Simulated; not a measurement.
# The gap of HgS (P3_221): a ladder of methods and an error budget, part 2 of 2

Wanted: the gap of HgS (P3_221) by functionals, hybrids and G0W0, carried to the basis limit, with what remains uncertain.

Density functionals, hybrids, G0W0, plane waves, PAW. Known limits of the many-body steps: not at the basis limit; no spin-orbit coupling.

So far. Step 11 (G0W0, 6×6×2 mesh, 457 empty bands, screening to 114 eV): Against the run with 6×6×2 mesh, 161 empty bands, screening to 57 eV, the gap moves by +0.03 eV.

In doubt: masses and optical values from hybrid runs of this build are listed as unsure (step 13), which bears on the screening that GW takes from such a start.

**12. G0W0, 6×6×2 mesh, 985 empty bands, screening to 190 eV**

The input, input.yaml:

```yaml
crystal:
  lattice:
    - [4.4307081365, 0.0, 0.0]
    - [-2.2153540683, 3.837105803, 0.0]
    - [0.0, 0.0, 9.745591]
  atoms:
    - { symbol: Hg, position: [0.24155, 0.0, 0.66666667] }
    - { symbol: Hg, position: [0.75845, 0.75845, 0.0] }
    - { symbol: Hg, position: [0.0, 0.24155, 0.33333333] }
    - { symbol: S, position: [0.543488, 0.0, 0.16666667] }
    - { symbol: S, position: [0.456512, 0.456512, 0.5] }
    - { symbol: S, position: [0.0, 0.543488, 0.83333333] }
kpoints:
  mp_grid: { grid: [6, 6, 2] }
hamiltonian:
  xc: pbe
scf:
  occupations: { method: fixed }
gw:
  n_empty_bands: 985
  ecut_chi: 190.0
  qp_bands: [v2, c2]
  qp_kpoints: band_edges
  screening: { model: contour_deformation }
```

Launch:

```console
$ dft run input.yaml --threads 3 --pin off --max-ram 64512MiB --backend cuda --events-out ev --progress --plain --runs-dir out --devices 1 --max-vram 24GiB  # rebuilt from the run's record
```

The job ended after 2.2 min (1 × NVIDIA H100 80GB HBM3 (shared by 3 runs) with 3 threads of AMD EPYC 7R13 (Zen 3), shared host; peak memory 4 GiB; 4.1 min of CPU time).

This step gave:

| Quantity | Value |
| --- | --- |
| bands summed | 1024 |
| RPA ε∞ on this mesh (eigenvalues) | 5.532, 5.532, 7.712 |
| plane waves in the screening matrix | 969 |
| q-points in the mesh | 72 |
| G0W0 gap on the mesh | 2.667 eV |
| k of the valence top | 0, 0, -0.5 |
| k of the conduction bottom | 0, 0, 0 |
| starting gap on the mesh | 1.697 eV |
| Z at the valence top | 0.7301 |
| Z at the conduction bottom | 0.7697 |
| least direct G0W0 gap on the computed points | 2.672 eV |

Against the run with 6×6×2 mesh, 457 empty bands, screening to 114 eV, the gap moves by +0.011 eV.

Limits: finite bands, cutoff and mesh; no spin-orbit coupling. v1 is the top filled band, c1 the lowest empty one. Levels before and after the correction, in eV, zero at the valence-band top of each column:

```
           conduction bottom  valence top
Kohn-Sham               1.70         0.00
     G0W0               2.67         0.00
```

```
                      level  occupation  energy (eV)
Kohn-Sham           Γ v2-v1           2       -0.012
Kohn-Sham              Γ c1           0        1.697
Kohn-Sham              Γ c2           0        3.452
Kohn-Sham  (0 0 -0.5) v2-v1           2        0.000
Kohn-Sham  (0 0 -0.5) c1-c2           0        2.475
     G0W0           Γ v2-v1           2       -0.004
     G0W0              Γ c1           0        2.667
     G0W0              Γ c2           0        4.431
     G0W0  (0 0 -0.5) v2-v1           2        0.000
     G0W0  (0 0 -0.5) c1-c2           0        3.523
```

The parts of the quasiparticle energy at the two band edges (eV; QP = start + Σx + Σc − Vxc):

```
       run               edge  start      Σx     Σc     Vxc     Z    QP
 200 bands        valence top   6.49  -20.02   2.85  -16.88  0.74  6.19
 200 bands  conduction bottom   8.18  -14.54  -2.48  -17.66  0.78  8.82
 496 bands        valence top   6.49  -20.02   2.52  -16.88  0.73  5.86
 496 bands  conduction bottom   8.18  -14.54  -2.78  -17.66  0.77  8.52
1024 bands        valence top   6.49  -20.02   2.35  -16.88  0.73  5.69
1024 bands  conduction bottom   8.18  -14.54  -2.94  -17.66  0.77  8.36
```

**13. G0W0@HSE06, 6×6×2 mesh, 457 empty bands, screening to 114 eV**

One-shot GW remembers its start. Another functional's orbitals and levels show by how much. Bands and cutoff differ from the step before, so it is read against an earlier run that matches them.

This step: G0W0 on HSE06, plane waves, PAW.

Edit input.yaml of step 12 so:

```diff
@@ -15,3 +15,3 @@
 hamiltonian:
-  xc: pbe
+  xc: hse06
 scf:
@@ -19,4 +19,4 @@
 gw:
-  n_empty_bands: 985
-  ecut_chi: 190.0
+  n_empty_bands: 457
+  ecut_chi: 114
   qp_bands: [v2, c2]
```

The job ended after 1.8 min (1 × NVIDIA H100 80GB HBM3 (shared by 3 runs) with 3 threads; peak memory 2.5 GiB).

This step gave:

- bands summed: 496
- RPA ε∞ on this mesh (eigenvalues): 4.423, 4.423, 5.776
- plane waves in the screening matrix: 461
- G0W0 gap on the mesh: 3.156 eV
- k of the valence top: 0, 0, -0.5
- k of the conduction bottom: 0, 0, 0
- starting gap on the mesh: 2.626 eV
- least direct G0W0 gap on the computed points: 3.161 eV

Against the run with 6×6×2 mesh, 457 empty bands, screening to 114 eV on PBE, the gap moves by +0.50 eV, while the start moved by +0.93 eV.

**14. G0W0@PBE, 6×6×2 mesh, 457 empty bands, screening to 114 eV, plasmon pole**

A plasmon pole stands in for the full frequency dependence of the screening; this run shows what that costs in accuracy.

This step: G0W0 on PBE, plane waves, PAW.

Edit input.yaml of step 13 so:

```diff
@@ -15,3 +15,3 @@
 hamiltonian:
-  xc: hse06
+  xc: pbe
 scf:
@@ -23,2 +23,2 @@
   qp_kpoints: band_edges
-  screening: { model: contour_deformation }
+  screening: { model: godby_needs }
```

The job ended after 45 s (1 × NVIDIA H100 80GB HBM3 (shared by 3 runs) with 3 threads; peak memory 3 GiB).

Numbers from this step:

```yaml
bands_summed: 496
plasmon_pole_fit_frequency: 25.48 eV
rpa_eps_infinity_on_this_mesh_eigenvalues: 5.538, 5.538, 7.731
plane_waves_in_the_screening_matrix: 461
g0w0_gap_on_the_mesh: 2.735 eV
k_of_the_valence_top: 0, 0, -0.5
k_of_the_conduction_bottom: 0, 0, 0
starting_gap_on_the_mesh: 1.697 eV
least_direct_g0w0_gap_on_the_computed_points: 2.742 eV
```

Against the run with 6×6×2 mesh, 457 empty bands, screening to 114 eV, the gap moves by +0.08 eV.

**15. G0W0@PBE, 6×6×2 mesh, 457 empty bands, screening to 114 eV, hard PAW files**

Other atomic data (hard PAW) test the pseudisation: the cutoff goes from 420 to 690 eV, with the same valence electrons.

Edit input.yaml of step 14 so:

```diff
@@ -16,2 +16,3 @@
   xc: pbe
+  pseudopotentials: { kind: paw, source: dft }
 scf:
@@ -23,2 +24,2 @@
   qp_kpoints: band_edges
-  screening: { model: godby_needs }
+  screening: { model: contour_deformation }
```

Wall time 67 s (1 × NVIDIA H100 80GB HBM3 (shared by 3 runs) with 3 threads); peak memory 2.6 GiB.

Numbers from this step:

* bands summed: 496
* RPA ε∞ on this mesh (eigenvalues): 5.538, 5.538, 7.737
* plane waves in the screening matrix: 461
* G0W0 gap on the mesh: 2.650 eV
* k of the valence top: 0, 0, -0.5
* k of the conduction bottom: 0, 0, 0
* starting gap on the mesh: 1.697 eV
* least direct G0W0 gap on the computed points: 2.654 eV

Against the run with 6×6×2 mesh, 457 empty bands, screening to 114 eV, the gap moves by −0.007 eV.

**16. G0W0@LDA, 6×6×2 mesh, 457 empty bands, screening to 114 eV**

This step: G0W0 on LDA, plane waves, PAW.

Edit input.yaml of step 15 so:

```diff
@@ -15,4 +15,3 @@
 hamiltonian:
-  xc: pbe
-  pseudopotentials: { kind: paw, source: dft }
+  xc: lda
 scf:
```

Elapsed: 24 s, on 1 × NVIDIA H100 80GB HBM3 (shared by 3 runs) with 3 threads; peak memory 2.1 GiB; 42 s of CPU time.

This step gave:

```yaml
bands_summed: 496
rpa_eps_infinity_on_this_mesh_eigenvalues: 5.979, 5.979, 8.383
plane_waves_in_the_screening_matrix: 461
g0w0_gap_on_the_mesh: 2.563 eV
k_of_the_valence_top: 0, 0, -0.5
k_of_the_conduction_bottom: 0, 0, 0
starting_gap_on_the_mesh: 1.554 eV
least_direct_g0w0_gap_on_the_computed_points: 2.567 eV
```

Against the run with 6×6×2 mesh, 457 empty bands, screening to 114 eV on HSE06, the gap moves by −0.59 eV, while the start moved by −1.07 eV.

**17. The ladder**

Times are wall times on 1 × NVIDIA H100 80GB HBM3 (shared by 3 runs) with 3 threads of AMD EPYC 7R13 (Zen 3), shared host, good to a factor of about two. G0W0 rows are gaps on the mesh, lowered by the amount that the mesh misses the start's edges, a rough step that assumes the same correction there.

```
                                   level  gap (eV)  least direct gap (eV)     time
                                     PBE      1.68                   1.71    3.5 s
                                     LDA      1.54                   1.57    1.8 s
                                  PBEsol      1.61                   1.64    2.5 s
                                 PBE+SOC      1.69                   1.71    4.1 s
                                   HSE06      2.61                   2.63     29 s
                                    PBE0      3.28                   3.31     16 s
                                DDH-PBE0      2.63                   2.66     43 s
              G0W0@PBE (161 empty bands)      2.61                      -     12 s
              G0W0@PBE (457 empty bands)      2.64                      -     36 s
              G0W0@PBE (985 empty bands)      2.65                      -  2.2 min
            G0W0@HSE06 (457 empty bands)      3.14                      -  1.8 min
G0W0@PBE (457 empty bands, plasmon pole)      2.72                      -     45 s
    G0W0@PBE (457 empty bands, hard PAW)      2.63                      -     67 s
              G0W0@LDA (457 empty bands)      2.55                      -     24 s
```

**18. Adding up the best estimate**

```
                                                                   term      eV  running total (eV)
                                             G0W0 on the mesh, top rung   2.667               2.667
to the limit, by a line in one over the bands through the two top rungs  +0.010               2.677
                                                band edges off the mesh  −0.016               2.661
                                            spin-orbit change, from PBE  +0.005               2.666
```

Changes that are not added in, each against a run with equal bands and cutoff:

```
                                 change     eV
                            start HSE06  +0.50
plasmon pole in place of full frequency  +0.08
                         hard PAW files  −0.01
                              start LDA  −0.09
```

**19. Results**

```json
{
 "PBE gap": "1.68 eV, indirect (only 28 meV under the direct gap)",
 "HSE06": "2.61 eV",
 "PBE0": "3.28 eV",
 "DDH-PBE0": "2.63 eV",
 "G0W0, top rung on the mesh": "2.67 eV",
 "best estimate, G0W0@PBE with spin-orbit change": "2.67 eV",
 "GW settings of the top rung": "6×6×2 mesh, 985 empty bands, screening to 190 eV",
 "known limits": "one-shot GW, static lattice; one k mesh, untested"
}
```

The best estimate for G0W0@PBE is 2.67 eV, indirect (only 29 meV under the direct gap) by PBE+SOC, against 1.69 eV at the start (both with spin-orbit coupling). The pair of rungs below gives a limit +0.0004 eV away. Of the changes left open the largest, +0.50 eV, comes from starting at HSE06. Among the functionals DDH-PBE0 comes nearest: −0.03 eV from the estimate. HSE06 is about as near. That ranking leans on the start chosen for G0W0. The RPA ε∞ on the GW mesh averages 6.3 against 6.6 from perturbation theory, which takes a denser mesh of its own and holds the xc response as well. All runs took 9.3 min, 75 % of it in G0W0.

[Paths, hosts, dates, memory and timing lines, banners, echoed tables and standing remarks are left out of the program output.]

[Logs are printed without paths, hosts, clocks, repeated set-up lines and the standing remarks that a program may print on its own settings, such as how far it seeks lower states.]

[Runs of the session that timed out or met a known fault of the program may be left out.]

[Cells called generated may have been cut or substituted from an entry of the Crystallography Open Database or the Materials Project.]

[Hosts, paths, dates, database ids (printed as entryN), source tags and the programs' standing remarks are cut or masked in the printed files.]
